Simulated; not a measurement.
# BN (F-43m): modes against biaxial strain in the (001) plane, part 3 of 3

Wanted: the shifts of the zone-centre modes of BN (F-43m) with strain.

DFT PBE, scalar-relativistic, plane waves, PAW; PAW set soft_1.

So far, highest optical mode at the zone centre (no LO-TO term) (cm⁻¹): step 4 (zone-centre response at rest) 1025; step 6 (strain 4 %) 973.

### Step 7. Relaxation of a member: biaxial strain of -4 % in the (001) plane (continued)

Relaxation path:

```csv
step,energy less that of the first step (eV),largest force component (eV/Å),pressure (GPa),volume (Å³)
1,0.0000,0.0000,28.98,11.11
2,-0.0004,0.0000,27.55,11.14
3,-0.0004,0.0000,27.03,11.15
4,-0.0004,0.0000,27.02,11.15
5*,-0.0006,0.0000,27.06,11.15
6,-0.0006,0.0000,27.03,11.15
7*,-0.0006,0.0000,27.03,11.15
```

Relaxation steps marked * repeat the geometry before them on a plane-wave basis chosen anew for their cell, so energy and pressure can jump there.

The run keeps the 8 symmetry operations that it works with, so distortions that break them were not tested.

```csv
"conventional cell, symmetrised",before,after,change
a (Å),2.460,2.460,+0.0 %
b (Å),2.460,2.460,+0.0 %
c (Å),3.670,3.686,+0.4 %
volume (Å³/atom),5.55,5.58,+0.4 %
```

Final coordinates:

```
B N
1.0
     0.00000    1.73956    1.84276
     1.73956    0.00000    1.84276
     1.73956    1.73956    0.00000
B N
1 1
Cartesian
  0.0000 0.0000 0.0000
  0.8698 0.8698 0.9214
```

This step gave:

- pressure: 27.03 GPa
- gap on the k-mesh: 3.977 eV
- volume per atom: 5.576 Å³

The forces vanish by symmetry.

The cell grew by 0.4 % in volume.

### Step 8. Modes of this member: biaxial strain of -4 % in the (001) plane

The zone-centre modes follow for biaxial strain of -4 % in the (001) plane, with the response to a field.

Contents of input.yaml:

```yaml
crystal:
  lattice:
    - [0.0, 1.7395611171, 1.8427615618]
    - [1.7395611171, 0.0, 1.8427615618]
    - [1.7395611171, 1.7395611171, 0.0]
  atoms:
    - { symbol: B, position: [0.0, 0.0, 0.0] }
    - { symbol: "N", position: [0.25, 0.25, 0.25] }
kpoints:
  mp_grid: { grid: [12, 12, 12] }
hamiltonian:
  xc: pbe
  pseudopotentials: { kind: paw, paw: { folder: soft_1 } }
scf:
  occupations: { method: fixed }
output:
  eigenvalues: true
phonons:
  method: dfpt
  dielectric: true
  rigid_motions: translations
```

Launch:

```sh
$ dft run input.yaml --threads 4 --pin off --max-ram 10240MiB --backend cpu --events-out ev --progress --plain --runs-dir out
```

Numbers of over 12 decimals in the logs are rounded to 6 here.

Output:

```text
[...]
Crystal: 2 atoms, lattice volume = 11.153 Å³
Basis set: ecut = 420 eV, 199 PW (Γ), exchange–correlation on 36×36×36 points (8 copies of the dense FFT grid, shifted against one another)
Bands: 8, of which v1, the nominal top of the filled ones, is band 4 counted from 1 (3 counted from 0)
Symmetry: 8 space group operations
k-points: 868 of 1728 (irreducible under 1 space group operation, time reversal used)
[...]
optical modes at Γ + LO–TO along q̂ = [1.0000, 0.0000, 0.0000]:
      ω (cm⁻¹)  modes    IR ((D/Å)²/amu)
[...]
optical modes at Γ + LO–TO along q̂ = [0.0000, 1.0000, 0.0000]:
      ω (cm⁻¹)  modes    IR ((D/Å)²/amu)
[...]
1113.55      1            12.8046
       1336.70      1            12.8046
  optical modes at Γ + LO–TO along q̂ = [0.0000, 0.0000, 1.0000]:
      ω (cm⁻¹)  modes    IR ((D/Å)²/amu)
       1113.55      2            25.6092
       1335.30      1            15.1188
[key lines of the parts left out:]
SCF converged after 8 iterations
Free energy (F): -542.167342 eV
Fermi energy:    12.338407 eV
```

It took 31 s on 4 threads of Intel Xeon at 2.50GHz (Skylake/Cascade Lake), shared host; peak memory 0.58 GiB; 1.7 min of CPU time.

Numbers from this step:

```yaml
sum_rule_residual_before_enforcement: 4.48e-5 eV/Å²
miss_of_the_charge_sum_rule: 3.22e-6 e
highest_optical_mode_at_the_zone_centre_no_lo_to_term: 1114 cm⁻¹
lowest_optical_zone_centre_mode: 1084 cm⁻¹
mean_high_frequency_dielectric_constant: 4.572
largest_born_charge_third_of_the_trace: 1.893 e
mean_static_dielectric_constant: 6.708
top_of_the_zone_centre_spectrum_with_the_field: 1337 cm⁻¹
```

Without the LO-TO term. Patterns of degenerate modes are one choice out of their space. Modes at Γ, with each element's share of the kinetic energy:

```csv
mode,frequency (cm⁻¹),symmetry,B %,N %
1,0.0,acoustic,44,56
2,0.0,acoustic,44,56
3,0.0,acoustic,44,56
4,1084.1,B2,56,44
5,1113.5,E,56,44
6,1113.5,E,56,44
```

Transverse modes. Lines of the infrared spectrum (strongest = 100):

```csv
position (cm⁻¹),label,relative intensity
1084,B2,59
1114,E,100
```

Without the LO-TO term the lowest optical mode is real, 1084 cm⁻¹, and the highest lies at 1113.5 cm⁻¹.

Between step 4 and this run (strain -4 %) the value for the highest optical mode at the zone centre (no LO-TO term) moves from 1025 cm⁻¹ to 1114 cm⁻¹ (+9 %).

### Step 9. All members side by side

The members are set side by side, also those not shown above.

Stress is positive in compression; energies are extrapolated to zero smearing, and E0 is that at rest; the axis is the normal of the plane; the edges not held and the atoms are relaxed in each cell. State of the crystal along the series:

```csv
strain (%),in-plane stress (GPa),free strain along [001] (%),E - E0 (meV/atom),gap on mesh (eV),ε∞ along the axis,"ε∞ across the axis, mean",ε0 along the axis,"ε0 across the axis, mean","largest Born charge in size, a third of the trace (e)","top mode with the field, highest of q along x, y and z (cm⁻¹)"
-4,40.55,1.695,56.37,3.977,4.758,4.478,7.218,6.453,1.893,1337
-3,29.28,1.276,31.02,4.104,4.717,4.509,7.149,6.565,1.897,1318
-2,18.8,0.8531,13.47,4.227,4.68,4.542,7.086,6.688,1.901,1299
-1,9.059,0.4272,3.271,4.345,4.646,4.577,7.028,6.825,1.907,1280
0,-0.008916,0,0,4.458,4.615,4.615,6.976,6.976,1.914,1261
1,-8.421,-0.4322,3.132,4.192,4.588,4.656,6.93,7.144,1.922,1243
2,-16.25,-0.8671,12.41,3.943,4.564,4.699,6.888,7.329,1.931,1226
3,-23.51,-1.306,27.42,3.709,4.543,4.745,6.852,7.534,1.941,1210
4,-30.26,-1.748,47.8,3.49,4.526,4.794,6.822,7.761,1.953,1194
```

Without the LO-TO term; optical modes are counted from below at rest and tracked from member to member by their patterns, and modes that stay within 0.3 cm⁻¹ of each other stand once; labels, where given, are those at rest; the edges not held and the atoms are relaxed in each cell. Optical modes along the series:

```csv
strain (%),"optical mode 1 T2, doublet (cm⁻¹)","optical mode 2 T2, singlet (cm⁻¹)"
-4,1114,1084
-3,1092,1069
-2,1070,1054
-1,1048,1039
0,1025,1025
1,1002,1012
2,978.5,998.3
3,954.5,985.4
4,930,972.9
```

Value and slope at zero strain of a cubic (a lower polynomial where under five rows exist) through the rows within 2 % of rest. Slopes at rest:

```csv
mode,frequency (cm⁻¹),shift per percent of strain (cm⁻¹),shift per GPa of compressive stress (cm⁻¹)
"optical mode 1 T2, doublet",1025,-22.96,2.63
"optical mode 2 T2, singlet",1025,-13.91,1.59
```

### Step 10. What came out

```yaml
members: 9
highest_optical_mode_at_the_zone_centre_no_lo_to_term_at_rest: 1025 cm⁻¹
biaxial_modulus_in_the_001_plane: 873 GPa
optical_mode_1_t2_doublet_shift_per_percent: -22.96 cm⁻¹
optical_mode_2_t2_singlet_shift_per_percent: -13.91 cm⁻¹
```

What this shows: The stress changes by 8.73 GPa for each percent, a biaxial modulus of 873 GPa in the (001) plane. For each percent the free edge responds with -0.43 %. The strain lowers the symmetry: the level at 1025.3 cm⁻¹ splits, into 1113.5 and 1084.1 cm⁻¹ at -4 %. The fastest shift in the table of slopes is -23.0 cm⁻¹ for each percent (optical mode 1 T2, doublet), or 2.6 cm⁻¹ for each GPa of compressive stress. For small strain, the measured shift of a line that Raman or infrared light can see, divided by its slope, estimates the stress, if the state of stress is of this kind. For infrared-active modes these slopes hold for the transverse lines; longitudinal ones carry the field and shift otherwise. These are harmonic frequencies at zero temperature: anharmonic shifts, linewidths and thermal expansion are left out. Only the zone centre was solved, so an instability at another wavevector cannot show here.

[Logs are printed without paths, hosts, clocks, repeated set-up lines and the standing remarks that a program may print on its own settings, such as how far it seeks lower states.]

[Hosts, paths, dates, database ids (printed as entryN), source tags and the programs' standing remarks are cut or masked in the printed files.]
